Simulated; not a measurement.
# Optical spectrum of HfS2 (model structure), level by level, part 2 of 2

How far do the settings move the optical read-outs of HfS2 (model structure)? The cell was made here by substitution or stacking, whether or not such a phase is known.

DFT, PBE, plane-wave PAW, default files, scalar-relativistic, independent-particle optical response without local fields.

So far. Step 4 (Uniaxial strain, x -4.0 %): The static polarisability goes from 4.49 to 4.95 Å, the least direct gap goes from 2.07 to 1.75 eV, the onset goes from 2.07 to 1.75 eV and the strongest peak, at 2.57 eV before, now lies at 5.92 eV (another peak of like height takes the lead), at 1.6 times the base run's time.

## Step 7: Spin-orbit coupling

Does spin-orbit coupling matter here? It needs spinor wave functions, so it costs several times more.

This step: DFT, PBE, plane-wave PAW, default files, with spin-orbit coupling, independent-particle optical response without local fields.

The input, input.yaml:

```yaml
crystal:
  lattice:
    - [3.6524517615, -8.11425e-05, 0.0]
    - [1.8262949709, 3.1630761224, 0.0]
    - [0.0, 0.0, 17.89]
  atoms:
    - { symbol: Hf, position: [-0.0003384928, -0.0003384928, 0.5000007452] }
    - { symbol: S, position: [0.332914564, 0.332914564, 0.5807914613] }
    - { symbol: S, position: [0.6662493288, 0.6662493288, 0.4192085387] }
kpoints:
  mp_grid: { grid: [8, 8, 1] }
scf:
  occupations: { method: fixed }
hamiltonian:
  xc: pbe
  pseudopotentials: { kind: paw_fr }
magnetization:
  noncollinear: true
  spin_orbit: true
output:
  optics:
    e_range: [0, 10]
    de: 0.05
    sigma: 0.1
    nscf_kmesh: { grid: [16, 16, 1] }
    bands: { spectra_wanted_up_to: 10 }
```

Command:

```
$ dft run input.yaml --threads 4 --pin off --max-ram 8192MiB --backend cpu --events-out ev --progress --plain --runs-dir out
```

Numbers of over 12 decimals in the logs are rounded to 6 here.

Output:

```text
[...]
Crystal: 3 atoms, lattice volume = 206.686 Å³
Basis set: ecut = 420 eV, 3935 PW (Γ)
Bands: 46, of which v1, the nominal top of the filled ones, is band 38 counted from 1 (37 counted from 0)
[...]
k-points: 21 of 64 (time reversal used)
[...]
SCF 1 converged in 13 iterations: F = -17548.840531 eV  dr2 = 9.04e-13
[...]
SCF converged after 13 iterations
Magnetization: |M| = 0.0000 μB,  M = (+0.0000, +0.0000, +0.0000) μB
[...]
Free energy (F): -17548.840531 eV
[...]
Fermi energy:    -1.371737 eV
[...]
(head of the table of spectra)
# eps_inf(xx yy zz) = 4.150716 4.150716 2.825952
# eps_inf_bands = all
# eps_inf_summed_bands(xx yy zz) = 4.116733 4.116733 2.788628
# eps_inf_completed(xx yy zz) = 4.150716 4.150716 2.825952
# k_sum = mesh_cells
# eps2_relative_error = 0.0018
# eps_inf_relative_error = 0.0041
# f_sum_n_eff(xx yy zz) = 19.716810 19.716835 19.590392 of n_electrons = 38.000000
# f_sum_n_eff_momentum_only(xx yy zz) = 20.955064 20.955101 20.934979
# n_bands = 80
# n_bands_set_by = photon_energy
# valid_up_to_ev = 13.609530
# evaluated_top_ev = 77.400000
# all_electron_strengths = true
# band_completion = completed
# lanczos_steps = 10
# wanted_up_to_ev = 10.000000
# change_inside_cells = 0.0009 (estimated)
```

Run time: 1.8 min. Hardware: 4 threads of AMD EPYC 9R45, shared host; peak memory 3.6 GiB; 6.2 min of CPU time.

Read-outs, printed or worked out from the files:

| Property | Result |
| --- | --- |
| static polarisability along x | 4.485 Å |
| onset (0.5 % absorbance, or the direct gap if higher) | 1.981 eV |
| strongest absorbance peak | 2.613 eV |
| peak absorbance | 19.64 % |
| least direct gap on the mesh | 1.981 eV |
| bands summed | 80 |
| spectra valid up to | 13.61 eV |
| program's estimate of the k-sum error in Im epsilon | 0.18 % |
| electrons in the f-sum | 19.72 |

The absorbance of the free sheet has structure finer than the step of the table below, so its rows give means over 0.25 eV, whole bins alone (the curve runs from 0 to 10 eV). Peaks (eV: height): base run 2.550: 20.6, 4.600: 7.10, 5.350: 18.5, 6.350: 18.4, 8.800: 12.0, 9.800: 11.6; spin-orbit coupling 2.600: 19.6, 4.600: 6.93, 5.400: 17.9, 6.400: 17.7, 6.950: 16.0, 8.000: 11.5, 8.800: 11.8.

The runs together. The absorbance of the free sheet by photon energy; means over each step:

```csv
photon energy (eV),base run (%),spin-orbit coupling (%)
1.50,0,0
1.75,0.00173,0.0198
2.00,1.02,1.32
2.25,6.75,8.17
2.50,18.0,16.0
2.75,14.1,14.4
3.00,8.28,8.38
3.25,5.41,5.54
3.50,3.78,3.88
3.75,3.01,3.12
4.00,3.09,3.19
4.25,3.68,3.78
4.50,5.85,5.89
4.75,4.69,4.86
5.00,5.64,5.58
5.25,13.9,12.0
5.50,16.0,16.1
5.75,13.5,13.9
6.00,14.9,14.8
6.25,16.8,15.4
6.50,15.0,15.8
6.75,13.4,13.7
7.00,14.8,14.3
7.25,12.9,12.9
7.50,10.3,11.1
7.75,9.20,9.31
8.00,10.4,10.8
8.25,8.93,9.08
8.50,8.79,8.99
8.75,11.2,11.1
9.00,10.2,10.5
9.25,9.21,9.25
9.50,9.17,8.98
9.75,11.0,10.7
```

The static polarisability stays at 4.49 Å, the least direct gap goes from 2.07 to 1.98 eV, the onset goes from 2.07 to 1.98 eV and the strongest peak goes from 2.57 to 2.61 eV, at 6.1 times the base run's time.

## Step 8: Functional LDA

Another local or semilocal functional on the same cell shows how much of the result is the choice of functional.

This step: DFT, LDA, plane-wave PAW, default files, scalar-relativistic, independent-particle optical response without local fields.

input.yaml, as its differences from that of step 7:

```diff
@@ -14,7 +14,4 @@
 hamiltonian:
-  xc: pbe
-  pseudopotentials: { kind: paw_fr }
-magnetization:
-  noncollinear: true
-  spin_orbit: true
+  xc: lda
+  pseudopotentials: { kind: paw }
 output:
```

Output:

```text
[...]
Crystal: 3 atoms, lattice volume = 206.686 Å³
Basis set: ecut = 420 eV, 3935 PW (Γ)
Bands: 23, of which v1, the nominal top of the filled ones, is band 19 counted from 1 (18 counted from 0)
[...]
k-points: 21 of 64 (time reversal used)
[...]
SCF 1 converged in 11 iterations: F = -17220.476192 eV  dr2 = 1.89e-12
[...]
SCF converged after 11 iterations
Free energy (F): -17220.476192 eV
[...]
Fermi energy:    -1.606077 eV
[...]
(head of the table of spectra)
# eps_inf(xx yy zz) = 4.481840 4.481834 2.900100
# eps_inf_bands = all
# eps_inf_summed_bands(xx yy zz) = 4.448819 4.448813 2.864029
# eps_inf_completed(xx yy zz) = 4.481840 4.481834 2.900100
# k_sum = mesh_cells
# eps2_relative_error = 0.0009
# eps_inf_relative_error = 0.0040
# f_sum_n_eff(xx yy zz) = 19.735879 19.735899 19.618288 of n_electrons = 38.000000
# f_sum_n_eff_momentum_only(xx yy zz) = 21.064512 21.064545 21.063819
# n_bands = 40
# n_bands_set_by = photon_energy
# valid_up_to_ev = 13.544994
# evaluated_top_ev = 77.550000
# all_electron_strengths = true
# band_completion = completed
# lanczos_steps = 11
# wanted_up_to_ev = 10.000000
# change_inside_cells = 0.0011 (estimated)
```

The job ended after 17 s (4 threads; peak memory 1.4 GiB; 64 s of CPU time).

Numbers from this step:

```
static polarisability along x                         : 4.957 Å
onset (0.5 % absorbance, or the direct gap if higher) : 1.899 eV
strongest absorbance peak                             : 2.427 eV
peak absorbance                                       : 20.97 %
least direct gap on the mesh                          : 1.899 eV
bands summed                                          : 40
spectra valid up to                                   : 13.54 eV
program's estimate of the k-sum error in Im epsilon   : 0.09 %
electrons in the f-sum                                : 19.74
```

The absorbance of the free sheet has structure finer than the step of the table below, so its rows give means over 0.5 eV, whole bins alone (the curve runs from 0 to 10 eV). Peaks (eV: height): base run 2.55: 20.6, 4.60: 7.10, 5.35: 18.5, 6.35: 18.4, 8.80: 12.0, 9.80: 11.6; functional LDA 2.45: 20.8, 4.45: 7.42, 5.25: 16.5, 6.25: 18.0, 6.85: 15.4, 8.70: 11.7.

The runs together. Table of absorbance of the free sheet by photon energy; means over each step:

```csv
photon energy (eV),base run (%),functional LDA (%)
1.0,0,0
1.5,0,0.00392
2.0,1.64,4.75
2.5,15.4,16.2
3.0,8.53,6.60
3.5,3.88,3.30
4.0,3.14,3.48
4.5,5.30,5.51
5.0,6.43,10.2
5.5,15.6,14.4
6.0,14.8,15.9
6.5,15.1,14.1
7.0,14.3,14.0
7.5,10.4,10.2
8.0,9.79,9.80
8.5,9.32,9.91
9.0,10.4,9.69
9.5,9.44,9.78
```

The static polarisability goes from 4.49 to 4.96 Å, the least direct gap goes from 2.07 to 1.90 eV, the onset goes from 2.07 to 1.90 eV and the strongest peak goes from 2.57 to 2.43 eV, at about the same cost.

## Step 9: Runs side by side

Missteps, static runs and runs along another axis are left out of this table.

Times are for 4 threads of AMD EPYC 9R45, shared host. The series side by side:

```csv
no.,run,strongest absorbance peak (eV),static polarisability along x (Å),"onset (0.5 % absorbance, or the direct gap if higher) (eV)",time,memory (GiB)
1,spectrum,2.569,4.486,2.072,18 s,1.5
2,"uniaxial strain, x -4.0 %",5.924,4.952,1.747,28 s,2.2
3,spin-orbit coupling,2.613,4.485,1.981,1.8 min,3.6
4,functional LDA,2.427,4.957,1.899,17 s,1.4
```

## Step 10: Results

```
static polarisability along x                         : 4.49 Å
onset (0.5 % absorbance, or the direct gap if higher) : 2.07 eV
strongest absorbance peak                             : 2.57 eV
peak absorbance                                       : 20.7 %
```

In words: The static polarisability, missteps apart, moves most in “functional LDA” (+10 %) and “uniaxial strain, x -4.0 %” (+10 %). It changes by under 1 % in “spin-orbit coupling”. Lines 0.1 eV wide carry a tail of absorption under the direct gap, past the threshold already at 1.99 eV. Excitons and phonon-assisted transitions are missing, and so are local fields; PBE gaps are as a rule too small, which pulls the onset down and the polarisability up. In the base run ε includes the program's bounded estimate of what the bands above those summed add. Spin-orbit coupling is left out of the base run although heavy atoms are present. In the base run the cell is 17.9 Å high, and the in-plane polarisability is (ε − 1) times that height over 4π; a run in another cell uses its own height.

[Logs are printed without paths, hosts, clocks, repeated set-up lines and the standing remarks that a program may print on its own settings, such as how far it seeks lower states.]

[Hosts, paths, dates, database ids (printed as entryN), source tags and the programs' standing remarks are cut or masked in the printed files.]
